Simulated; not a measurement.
# Bands, cutoff and cost in G0W0 for AgBr (Bromargyrite), part 2 of 2

Aim: see how the G0W0 gap of AgBr (Bromargyrite) on PBE moves with empty bands and screening cutoff, and what each rung costs.

G0W0 on PBE, plane waves, PAW; PAW set soft_1. Known limits of the many-body steps: not at the basis limit; d shell near the gap, gap tends to lie low; no spin-orbit coupling; coarse k mesh.

So far. Step 4 (309 empty bands, screening to 200 eV): Against the run with 4×4×4 mesh, 143 empty bands, screening to 120 eV, PAW set soft_1 files, the gap moves by +0.06 eV.

In doubt: one-shot GW on d or f shells is unsure (steps 2, 3, 4, 5, 6), so the values of those runs are not to be relied on.

### Step 5. Changing the frequency model: 4×4×4 mesh, 143 empty bands, screening to 120 eV, plasmon pole, PAW set soft_1 files

A plasmon pole stands in for the full frequency dependence of the screening; this run shows what that costs in accuracy. Bands and cutoff differ from the step before, so it is read against an earlier run that matches them.

Contents of input.yaml:

```yaml
crystal:
  lattice:
    - [0.0, 2.88725, 2.88725]
    - [2.88725, 0.0, 2.88725]
    - [2.88725, 2.88725, 0.0]
  atoms:
    - { symbol: Ag, position: [0.0, 0.0, 0.0] }
    - { symbol: Br, position: [0.5, 0.5, 0.5] }
kpoints:
  mp_grid: { grid: [4, 4, 4] }
hamiltonian:
  xc: pbe
  pseudopotentials: { kind: paw, paw: { folder: soft_1 } }
scf:
  occupations: { method: fixed }
gw:
  n_empty_bands: 143
  ecut_chi: 120
  qp_bands: [v2, c2]
  qp_kpoints: band_edges
  screening: { model: godby_needs }
```

The run is started by

```bash
$ dft run input.yaml --threads 3 --pin off --max-ram 92160MiB --backend cuda --events-out ev --progress --plain --runs-dir out --devices 1 --max-vram 13GiB
```

Numbers of over 12 decimals in the logs are rounded to 6 here.

The log of the run:

```text
GPUs: using 1 of 1 available (devices: 1).
[...]
GPU FFT provider: cuFFT
GPU libraries: cuBLAS 13.8.2, cuFFT 12.4.0, cuSOLVER 12.3.4
Crystal: 2 atoms, lattice volume = 48.137 Å³
Basis set: ecut = 420 eV, 941 PW (Γ)
Bands: 17, of which v1, the nominal top of the filled ones, is band 13 counted from 1 (12 counted from 0)
Symmetry: 48 space group operations
[...]
k-points: 8 of 64
[...]
1    15     15.0484    -6.9107    -4.6784   -11.9056  0.8132    15.3656    15.3650  root
[...]
6    12      5.5549   -35.3165     5.7520   -28.5441  0.7708     4.5246     4.5346  root
     6    13      5.6457   -35.4782     5.7885   -28.7043  0.7681     4.6512     4.6603  root
     6    14      9.5228    -7.7801    -4.1582   -12.2809  0.8207     9.8660     9.8654  root
     6    15     14.9788    -8.6624    -3.9070   -12.7398  0.8229    15.1493    15.1492  root
[key lines of the parts left out:]
SCF converged after 8 iterations
Free energy (F): -10374.410102 eV
Fermi energy:    7.895365 eV
```

Wall time 10 s (1 × NVIDIA H100 80GB HBM3 (shared by 6 runs) with 3 threads of AMD EPYC 7R13 (Zen 3), shared host); peak memory 1.1 GiB.

Numbers from this step:

```
bands summed                                 : 156
plasmon-pole fit frequency                   : 27.29 eV
RPA ε∞ on this mesh (eigenvalues)            : 6.673, 6.673, 6.673
plane waves in the screening matrix          : 137
G0W0 gap on the mesh                         : 1.671 eV
k of the valence top                         : 0, 0, -0.5
k of the conduction bottom                   : 0, 0, 0
starting gap on the mesh                     : 0.6701 eV
least direct G0W0 gap on the computed points : 3.710 eV
```

Against the run with 4×4×4 mesh, 143 empty bands, screening to 120 eV, PAW set soft_1 files, the gap moves by +0.010 eV.

### Step 6. Changing the files: 4×4×4 mesh, 143 empty bands, screening to 120 eV, hard PAW files

Other atomic data (hard PAW) test the pseudisation: the cutoff goes from 420 to 680 eV and the valence electrons from 26 to 36, which opens shells that were frozen.

This step: G0W0 on PBE, plane waves, PAW.

input.yaml, the sections that differ from step 5:

```yaml
hamiltonian:
  xc: pbe
  pseudopotentials: { kind: paw, source: dft }
gw:
  n_empty_bands: 143
  ecut_chi: 120
  qp_bands: [v2, c2]
  qp_kpoints: band_edges
  screening: { model: contour_deformation }
# crystal, kpoints, scf: as in step 5
```

The log of the run:

```text
GPUs: using 1 of 1 available (devices: 1).
[...]
GPU FFT provider: cuFFT
GPU libraries: cuBLAS 13.8.2, cuFFT 12.4.0, cuSOLVER 12.3.4
Crystal: 2 atoms, lattice volume = 48.137 Å³
Basis set: ecut = 680 eV, 1917 PW (Γ)
Bands: 22, of which v1, the nominal top of the filled ones, is band 18 counted from 1 (17 counted from 0)
Symmetry: 48 space group operations
[...]
k-points: 8 of 64
[...]
1    20     17.1658    -6.9043    -4.7440   -11.8978  0.7761    17.4166    17.4152  root
[...]
6    17      7.6665   -35.3018     5.7184   -28.5297  0.7204     6.5797     6.6129  root
     6    18      7.7575   -35.4587     5.7761   -28.6873  0.7131     6.7295     6.7623  root
     6    19     11.6434    -7.7805    -4.2184   -12.2811  0.7996    11.9266    11.9256  root
     6    20     17.0954    -8.6542    -3.8990   -12.7319  0.7944    17.2747    17.2742  root
[key lines of the parts left out:]
SCF converged after 7 iterations
Free energy (F): -13743.138268 eV
Fermi energy:    10.009201 eV
```

Elapsed: 11 s, on 1 × NVIDIA H100 80GB HBM3 (shared by 6 runs) with 3 threads; peak memory 1.1 GiB; 13 s of CPU time.

This step gave:

```
bands summed                                 : 161
RPA ε∞ on this mesh (eigenvalues)            : 6.665, 6.665, 6.665
plane waves in the screening matrix          : 137
G0W0 gap on the mesh                         : 1.687 eV
k of the valence top                         : 0, 0, -0.5
k of the conduction bottom                   : 0, 0, 0
starting gap on the mesh                     : 0.6742 eV
least direct G0W0 gap on the computed points : 3.598 eV
```

Against the run with 4×4×4 mesh, 143 empty bands, screening to 120 eV, PAW set soft_1 files, the gap moves by +0.03 eV.

### Step 7. The runs together

Times are wall times on 1 × NVIDIA H100 80GB HBM3 (shared by 6 runs) with 3 threads of AMD EPYC 7R13 (Zen 3), shared host, good to a factor of about two.

```csv
mesh,files,frequency,bands summed,cutoff (eV),start (eV),G0W0 (eV),time,host memory (GiB)
4×4×4,PAW set soft_1,contour deformation,63,60,0.670,1.544,5.8 s,0.98
4×4×4,PAW set soft_1,contour deformation,156,120,0.670,1.661,6.7 s,1.1
4×4×4,PAW set soft_1,contour deformation,322,200,0.670,1.726,9.2 s,1.2
4×4×4,PAW set soft_1,plasmon pole,156,120,0.670,1.671,10 s,1.1
4×4×4,hard PAW,contour deformation,161,120,0.674,1.687,11 s,1.1
```

How the two edges are built up, in eV (the quasiparticle level is the starting level plus Σx plus Σc less Vxc):

```csv
run,edge,start,Σx,Σc,Vxc,Z,QP
63 bands,valence top,7.90,-28.30,3.85,-24.01,0.77,7.47
63 bands,conduction bottom,8.57,-8.44,-3.70,-12.58,0.80,9.01
156 bands,valence top,7.90,-28.30,3.52,-24.01,0.76,7.13
156 bands,conduction bottom,8.57,-8.44,-3.91,-12.58,0.80,8.79
322 bands,valence top,7.90,-28.30,3.36,-24.01,0.76,6.97
322 bands,conduction bottom,8.57,-8.44,-4.01,-12.58,0.80,8.70
```

### Step 8. What came out

| Property | Result |
| --- | --- |
| 63 bands, 60 eV | 1.544 eV |
| 156 bands, 120 eV | 1.661 eV |
| 322 bands, 200 eV | 1.726 eV |
| estimated limit in bands and cutoff | 1.79 eV |
| mesh and start | 4×4×4, PBE |

**Reading.** A line in one over the bands through the two highest rungs gives 1.79 eV, +0.06 eV from the top rung; the pair below gives 1.74 eV, so the estimate is still climbing. The rungs stand 0.24 eV (63 bands), 0.12 eV (156 bands) and 0.06 eV (322 bands) from it. From 63 to 322 bands the gap moves by +0.18 eV. Σc changes by −0.49 eV at the valence top and −0.31 eV at the conduction bottom, so the levels themselves move more than the gap between them. The plasmon-pole model gives +0.01 eV against contour deformation, 1 % of the correction (the least direct gap moves by +0.12 eV), and saved no time in this program. Hard PAW files move the gap by +0.03 eV at equal bands and cutoff, +0.004 eV of it in the start. The cheapest rung within 0.1 eV of this estimate is that with 322 bands (9.2 s). The 4×4×4 mesh is coarse for this cell (its supercell is 16 Å along the shortest edge). The RPA ε∞ on it, from the PBE start, is 6.66; such meshes misread the long-range screening, most where the gap is narrow. A d shell, filled or nearly so, lies near the gap. One-shot GW converges very slowly in bands there, not always from below, and on a semilocal start the gap tends to come out low; starts rich in exact exchange can overshoot instead. The many-body steps are scalar-relativistic: spin-orbit coupling is not in them.

[Paths, hosts, dates, memory and timing lines, banners, echoed tables and standing remarks are left out of the program output.]

[Logs are printed without paths, hosts, clocks, repeated set-up lines and the standing remarks that a program may print on its own settings, such as how far it seeks lower states.]

[Runs of the session that timed out or met a known fault of the program may be left out.]

[Cells called generated may have been cut or substituted from an entry of the Crystallography Open Database or the Materials Project.]

[Hosts, paths, dates, database ids (printed as entryN), source tags and the programs' standing remarks are cut or masked in the printed files.]
